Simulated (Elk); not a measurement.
# Collinear magnetic orders of CaFeAsF with Elk

Wanted: the moments of CaFeAsF and the energy of each order that was tried.

Calculated with Elk 11.2.3 (patched build); PBE; all-electron APW+lo, Dirac cores, scalar-relativistic bands.

**1. The structure**

It takes space group Pmmn (No. 59, orthorhombic). The conventional cell has a = 3.933 Å, b = 3.981 Å, c = 9.019 Å, α = 90.00°, β = 90.00°, γ = 90.00°. Ca has 4 F at 2.36 to 2.37 Å and 4 As at 3.21 Å nearest. Nearest to Fe lie 4 As at 2.51 to 2.62 Å and 4 Fe at 2.80 Å. Nearest to As lie 4 Fe at 2.51 to 2.62 Å and 4 Ca at 3.21 Å. Nearest to F lie 4 Ca at 2.36 to 2.37 Å. Farther neighbours and most contacts between anions are not listed.

The cell comes from a database of computed structures and need not be the stable phase.

**2. Start 1: ferro ++**

The parallel start comes first: it fits the smallest cell, keeps the most symmetry and shows whether parallel moments form.

The last three numbers of an atom's line are a seed field in its sphere. It points against the wanted moment and shrinks by the factor reducebf each loop.

Input file elk.in:

```
tasks
  0
  33
  73

xctype
  20

rgkmax
  7.0

nempty
  8

swidth
  0.001837

reducebf
  0.5

epsengy
  1e-05

maxscl
  100

lmaxi
  3

spinpol
  .true.

sppath
  './'

avec
  7.43292779613 0.00000000000 0.00000000000
  0.00000000000 7.52352126655 0.00000000000
  0.00000000000 0.00000000000 17.04328496046

atoms
  4
  'Ca.in'
  2
  0.5000000000 0.0000000000 0.1440950000   0.000000 0.000000 0.000000
  0.0000000000 0.5000000000 0.8559050000   0.000000 0.000000 0.000000
  'Fe.in'
  2
  0.5000000000 0.5000000000 0.4918570000   0.000000 0.000000 -0.140000
  0.0000000000 0.0000000000 0.5081430000   0.000000 0.000000 -0.140000
  'As.in'
  2
  0.5000000000 0.0000000000 0.6809000000   0.000000 0.000000 0.000000
  0.0000000000 0.5000000000 0.3191000000   0.000000 0.000000 0.000000
  'F.in'
  2
  0.5000000000 0.5000000000 0.0005490000   0.000000 0.000000 0.000000
  0.0000000000 0.0000000000 0.9994510000   0.000000 0.000000 0.000000

ngridk
  8 8 4

plot3d
  0 0 0
  1 0 0
  0 1 0
  0 0 1
  20 20 46
```

Run with:

```sh
$ OMP_NUM_THREADS=4 elk
```

Numbers of over 12 decimals in the logs are rounded to 6 here.

Log:

```text
Warning(init1): few empty states an atom for a second variation :    8.000000000
 they are its basis, with spin, DFT+U, afieldc (12 by default), in Hartree-Fock and RDMFT; 30 and more for pressures
Warning(gndstate): core states of species 3 leak from the muffin-tin :   0.1982871795E-03

--- INFO.OUT ---
┌─────────────────────────┐
│ Elk code version 11.2.3 │
└─────────────────────────┘

All units are atomic (Hartree, Bohr, etc.)

┌─────────────────────────────────────────────────┐
│ Ground-state run starting from atomic densities │
└─────────────────────────────────────────────────┘

Lattice vectors :
   7.432927796       0.000000000       0.000000000
   0.000000000       7.523521267       0.000000000
   0.000000000       0.000000000       17.04328496

Reciprocal lattice vectors :
  0.8453176836       0.000000000       0.000000000
   0.000000000      0.8351389043       0.000000000
   0.000000000       0.000000000      0.3686604620

Unit cell volume      :    953.0910084
Brillouin zone volume :   0.2602586860

Muffin-tin inner radius fraction :   0.1000000000E-01

Nuclei treated as point charges

Species : 1 (Ca)
 parameters loaded from : Ca.in
 name : calcium
 nuclear charge    :   -20.00000000
 electronic charge :    20.00000000
 atomic mass :    73057.72475
 muffin-tin radius :    2.400000000
 number of radial points in muffin-tin :    993
 inner part over the whole radius :   0.9970789793E-02
 number on inner part of muffin-tin    :    698
 approximate nuclear radius :   0.6614485811E-04
 number of mesh points to nuclear radius :    321
 atomic positions (lattice), magnetic fields (Cartesian) :
  1 :   0.25000000  0.25000000  0.14409500    0.00000000  0.00000000  0.00000000
  2 :  -0.25000000 -0.25000000 -0.14409500    0.00000000  0.00000000  0.00000000

Species : 2 (Fe)
 parameters loaded from : Fe.in
 name : iron
 nuclear charge    :   -26.00000000
 electronic charge :    26.00000000
 atomic mass :    101799.2075
 muffin-tin radius :    2.345721508
 number of radial points in muffin-tin :    993
 inner part over the whole radius :   0.9963325996E-02
 number on inner part of muffin-tin    :    700
 approximate nuclear radius :   0.7160107270E-04
 number of mesh points to nuclear radius :    332
 atomic positions (lattice), magnetic fields (Cartesian) :
  1 :   0.25000000 -0.25000000  0.49185700    0.00000000  0.00000000 -0.14000000
  2 :  -0.25000000  0.25000000 -0.49185700    0.00000000  0.00000000 -0.14000000

Species : 3 (As)
 parameters loaded from : As.in
 name : arsenic
 nuclear charge    :   -33.00000000
 electronic charge :    33.00000000
 atomic mass :    136573.7220
 muffin-tin radius :    2.345721508
 number of radial points in muffin-tin :    993
 inner part over the whole radius :   0.9928426700E-02
 number on inner part of muffin-tin    :    702
 approximate nuclear radius :   0.7712558785E-04
 number of mesh points to nuclear radius :    342
 atomic positions (lattice), magnetic fields (Cartesian) :
  1 :   0.25000000  0.25000000 -0.31910000    0.00000000  0.00000000  0.00000000
  2 :  -0.25000000 -0.25000000  0.31910000    0.00000000  0.00000000  0.00000000

Species : 4 (F)
 parameters loaded from : F.in
 name : fluorine
 nuclear charge    :   -9.000000000
 electronic charge :    9.000000000
 atomic mass :    34631.97045
 muffin-tin radius :    2.000000000
 number of radial points in muffin-tin :    593
 inner part over the whole radius :   0.9949055222E-02
 number on inner part of muffin-tin    :    410
 approximate nuclear radius :   0.5278478738E-04
 number of mesh points to nuclear radius :    175
 atomic positions (lattice), magnetic fields (Cartesian) :
  1 :   0.25000000 -0.25000000  0.00054900    0.00000000  0.00000000  0.00000000
  2 :  -0.25000000  0.25000000 -0.00054900    0.00000000  0.00000000  0.00000000

Total number of atoms per unit cell :    8
Total muffin-tin volume :    399.0931870
 ratio of muffin-tin to unit cell volume :   0.4187356543

Spin treatment :
 spin-polarised
 global magnetic field (Cartesian) :    0.000000000       0.000000000       0.000000000
 collinear magnetisation in z-direction

Number of Bravais lattice symmetries :    8
Number of crystal symmetries         :    8
Crystal has inversion symmetry
Real symmetric eigensolver will be used

k-point grid :      8     8     4
k-point offset :    0.000000000       0.000000000       0.000000000
k-point set is reduced with full crystal symmetry group
Total number of k-points :       75

Muffin-tin radius times maximum |G+k| :    7.000000000
 using average radius
Maximum |G+k| for APW functions       :    3.079819117
Maximum (1/2)|G+k|²                   :    4.742642897
Maximum |G| for potential and density :    12.00000000
Constant for pseudocharge density :    7
 order of it for each species :   14  14  14  14
 order of it for pair densities of each species (exact exchange by exxq0 0: 14) :   11  10  10   6
Radial integration step length :    1

G-vector grid sizes :     30    30    70
Number of G-vectors :    27829

Maximum angular momentum used for
 APW functions            :    8
 outer part of muffin-tin :    6
 inner part of muffin-tin :    3

Total nuclear charge    :   -176.0000000
Total core charge       :    80.00000000
Total valence charge    :    96.00000000
Total excess charge     :    0.000000000
Total electronic charge :    176.0000000

Effective Wigner radius, rₛ :    1.089375737

Number of empty states         :     64
Total number of valence states :    226
Total number of core states    :     80

Third-order local-orbitals added for an l without core states : T
Total number of local-orbitals :    124

Exchange-correlation functional :     20     0     0
 Perdew-Burke-Ernzerhof, Phys. Rev. Lett. 77, 3865 (1996)
 gradient requirement :    1
 generalised gradient approximation (GGA)

Smearing type :    3
 Fermi-Dirac
Smearing width :   0.1837000000E-02
Effective electronic temperature (K) :    580.0787206

Mixing type :    3
 Broyden mixing, J. Phys. A: Math. Gen. 17, L317 (1984)

Kohn-Sham potential initialised from atomic data

┌──────────────────────────────┐
│ Self-consistent loop started │
└──────────────────────────────┘

┌─────────────────┐
│ Loop number : 1 │
└─────────────────┘

Energies :
 Fermi                       :     0.86927973626269E-01
 sum of occupied eigenvalues :     -4999.0631193436
 electron kinetic            :      8781.0127570199
 core electron kinetic       :      7991.2961150611
 Coulomb                     :     -17037.046188840
 Coulomb potential           :     -13263.479336401
 nuclear-nuclear             :     -1111.7212252995
 electron-nuclear            :     -18619.069309203
 Hartree                     :      2693.7443456630
[...]
Density of states at Fermi energy :    157.5237289
 (states/Hartree/unit cell)

Estimated indirect band gap :   0.4404068643E-03
 from k-point 13 to k-point 2
Estimated direct band gap   :   0.2451617246E-02
 at k-point 58

Charges :
 core                        :    80.00000000
 valence                     :    96.00000000
 interstitial                :    8.822627170
 muffin-tins (core leakage)
  species : 1 (Ca)
   atom 1                    :    18.10295918     ( -0.1989035781E-06)
   atom 2                    :    18.10295918     ( -0.1989035781E-06)
  species : 2 (Fe)
   atom 1                    :    25.07107241     ( -0.2244915152E-06)
   atom 2                    :    25.07107241     ( -0.2244915152E-06)
  species : 3 (As)
   atom 1                    :    31.20425104     (  0.2017834009E-03)
   atom 2                    :    31.20425104     (  0.2017834009E-03)
  species : 4 (F)
   atom 1                    :    9.210403788     ( -0.2954241620E-06)
   atom 2                    :    9.210403788     ( -0.2954241620E-06)
 total in muffin-tins        :    167.1773728
 total calculated charge     :    175.9992534
 total charge                :    176.0000000
 error                       :   0.7466299455E-03

Moments :
 interstitial                :   0.5855690980E-01
 muffin-tins
  species : 1 (Ca)
   atom 1                    :   0.5287231838E-02
   atom 2                    :   0.5287231838E-02
  species : 2 (Fe)
   atom 1                    :    2.411247269
   atom 2                    :    2.411247269
  species : 3 (As)
   atom 1                    :  -0.3756971788E-01
   atom 2                    :  -0.3756971788E-01
  species : 4 (F)
   atom 1                    :   0.1802017444E-02
   atom 2                    :   0.1802017444E-02
 total in muffin-tins        :    4.761533601
 total moment                :    4.820090511

RMS change in Kohn-Sham potential (target) :    3.413718802     (  0.1000000000E-05)
Absolute change in total energy (target)   :    3.744779599     (  0.1000000000E-04)

[... loops 3 to 20 left out ...]

┌──────────────────┐
│ Loop number : 21 │
└──────────────────┘

Energies :
 Fermi                       :     0.197501
 sum of occupied eigenvalues :     -4980.3916246644
 electron kinetic            :      8774.7336895867
 core electron kinetic       :      7990.7549351811
 Coulomb                     :     -17030.543442191
 Coulomb potential           :     -13271.085704175
 nuclear-nuclear             :     -1111.7212252995
 electron-nuclear            :     -18598.193561074
 Hartree                     :      2679.3713441818
 Madelung                    :     -10395.000590104
 xc potential                :     -483.73924541407
 xc effective B-field        :    -0.300368
 external B-field            :      0.000000
 exchange                    :     -364.98318663699
 correlation                 :     -7.887343
 electron entropic           :    -0.15814688566634E-02
 total energy                :     -8628.6818633416
 (external B-field energy excluded from total)

Density of states at Fermi energy :    148.1829592
 (states/Hartree/unit cell)

Estimated indirect band gap :   0.4987379396E-04
 from k-point 51 to k-point 2
Estimated direct band gap   :   0.2637025502E-03
 at k-point 12

Charges :
 core                        :    80.00000000
 valence                     :    96.00000000
 interstitial                :    9.368687901
 muffin-tins (core leakage)
  species : 1 (Ca)
   atom 1                    :    18.17381236     ( -0.1987494009E-06)
   atom 2                    :    18.17381236     ( -0.1987494009E-06)
  species : 2 (Fe)
   atom 1                    :    24.72798224     ( -0.2244915613E-06)
   atom 2                    :    24.72798224     ( -0.2244915613E-06)
  species : 3 (As)
   atom 1                    :    31.38115604     (  0.1982871983E-03)
   atom 2                    :    31.38115604     (  0.1982871983E-03)
  species : 4 (F)
   atom 1                    :    9.032705404     ( -0.2954230953E-06)
   atom 2                    :    9.032705404     ( -0.2954230953E-06)
 total in muffin-tins        :    166.6313121
 total calculated charge     :    175.9992744
 total charge                :    176.0000000
 error                       :   0.7255668912E-03

Moments :
 interstitial                :   0.1741247411
 muffin-tins
  species : 1 (Ca)
   atom 1                    :   0.6420233127E-02
   atom 2                    :   0.6420233127E-02
  species : 2 (Fe)
   atom 1                    :    2.764551950
   atom 2                    :    2.764551950
  species : 3 (As)
   atom 1                    :  -0.1751648959E-01
   atom 2                    :  -0.1751648959E-01
  species : 4 (F)
   atom 1                    :   0.4723169616E-02
   atom 2                    :   0.4723169616E-02
 total in muffin-tins        :    5.516357727
 total moment                :    5.690482468

RMS change in Kohn-Sham potential (target) :   0.2549227174E-06 (  0.1000000000E-05)
Absolute change in total energy (target)   :   0.9003402738E-05 (  0.1000000000E-04)

Convergence targets achieved

┌──────────────────┐
│ Loop number : 22 │
└──────────────────┘

Energies :
 Fermi                       :     0.197501
 sum of occupied eigenvalues :     -4980.3916197522
 electron kinetic            :      8774.7336831996
 core electron kinetic       :      7990.7549358826
 Coulomb                     :     -17030.543429934
 Coulomb potential           :     -13271.085726224
 nuclear-nuclear             :     -1111.7212252995
 electron-nuclear            :     -18598.193515058
 Hartree                     :      2679.3713104242
 Madelung                    :     -10395.000566822
 xc potential                :     -483.73921252700
 xc effective B-field        :    -0.300365
 external B-field            :      0.000000
 exchange                    :     -364.98318382216
 correlation                 :     -7.887343
 electron entropic           :    -0.15814943124546E-02
 total energy                :     -8628.6818548154
 (external B-field energy excluded from total)

Density of states at Fermi energy :    148.1857995
 (states/Hartree/unit cell)

Estimated indirect band gap :   0.5012121436E-04
 from k-point 51 to k-point 2
Estimated direct band gap   :   0.2643289323E-03
 at k-point 12

Charges :
 core                        :    80.00000000
 valence                     :    96.00000000
 interstitial                :    9.368688266
 muffin-tins (core leakage)
  species : 1 (Ca)
   atom 1                    :    18.17381245     ( -0.1987495217E-06)
   atom 2                    :    18.17381245     ( -0.1987495217E-06)
  species : 2 (Fe)
   atom 1                    :    24.72798206     ( -0.2244917923E-06)
   atom 2                    :    24.72798206     ( -0.2244917923E-06)
  species : 3 (As)
   atom 1                    :    31.38115582     (  0.1982871795E-03)
   atom 2                    :    31.38115582     (  0.1982871795E-03)
  species : 4 (F)
   atom 1                    :    9.032705550     ( -0.2954230642E-06)
   atom 2                    :    9.032705550     ( -0.2954230642E-06)
 total in muffin-tins        :    166.6313117
 total calculated charge     :    175.9992744
 total charge                :    176.0000000
 error                       :   0.7255692258E-03

Moments :
 interstitial                :   0.1741199714
 muffin-tins
  species : 1 (Ca)
   atom 1                    :   0.6419999057E-02
   atom 2                    :   0.6419999057E-02
  species : 2 (Fe)
   atom 1                    :    2.764539032
   atom 2                    :    2.764539032
  species : 3 (As)
   atom 1                    :  -0.1751953741E-01
   atom 2                    :  -0.1751953741E-01
  species : 4 (F)
   atom 1                    :   0.4723081568E-02
   atom 2                    :   0.4723081568E-02
 total in muffin-tins        :    5.516325150
 total moment                :    5.690445121

┌──────────────────────────────┐
│ Self-consistent loop stopped │
└──────────────────────────────┘

Warning : core states of species 3 leak from the muffin-tin :   0.1982871795E-03

Wrote STATE.OUT
```

Elapsed: 20 min, on 4 threads of Arm Neoverse V2, shared host; peak memory 0.59 GiB.

Spin moment in the muffin-tin sphere by atom:

```csv
atom,spin moment in the muffin-tin sphere (μB)
Ca1,0.01
Ca2,0.01
Fe3,2.76
Fe4,2.76
As5,-0.02
As6,-0.02
F7,0.00
F8,0.00
```

This step gave:

```
density of states at the Fermi level : 5.446 states/eV/cell
moment between the spheres           : 0.1741 μB
magnetization                        : 5.690 μB
final state                          : ferromagnetic
```

After 22 cycles the largest moment stands at 2.76 μB.

[end of part 1 of 2]

[Logs and program files are shortened in this print: banners, set-up blocks, solver, clock and traceback lines can be left out without a mark of their own.]

[Logs are printed without paths, hosts, clocks, repeated set-up lines and the standing remarks that a program may print on its own settings, such as how far it seeks lower states.]

[Hosts, paths, dates, database ids (printed as entryN), source tags and the programs' standing remarks are cut or masked in the printed files.]

[Where a cell is said to come from a database of computed structures, the database is the Materials Project.]
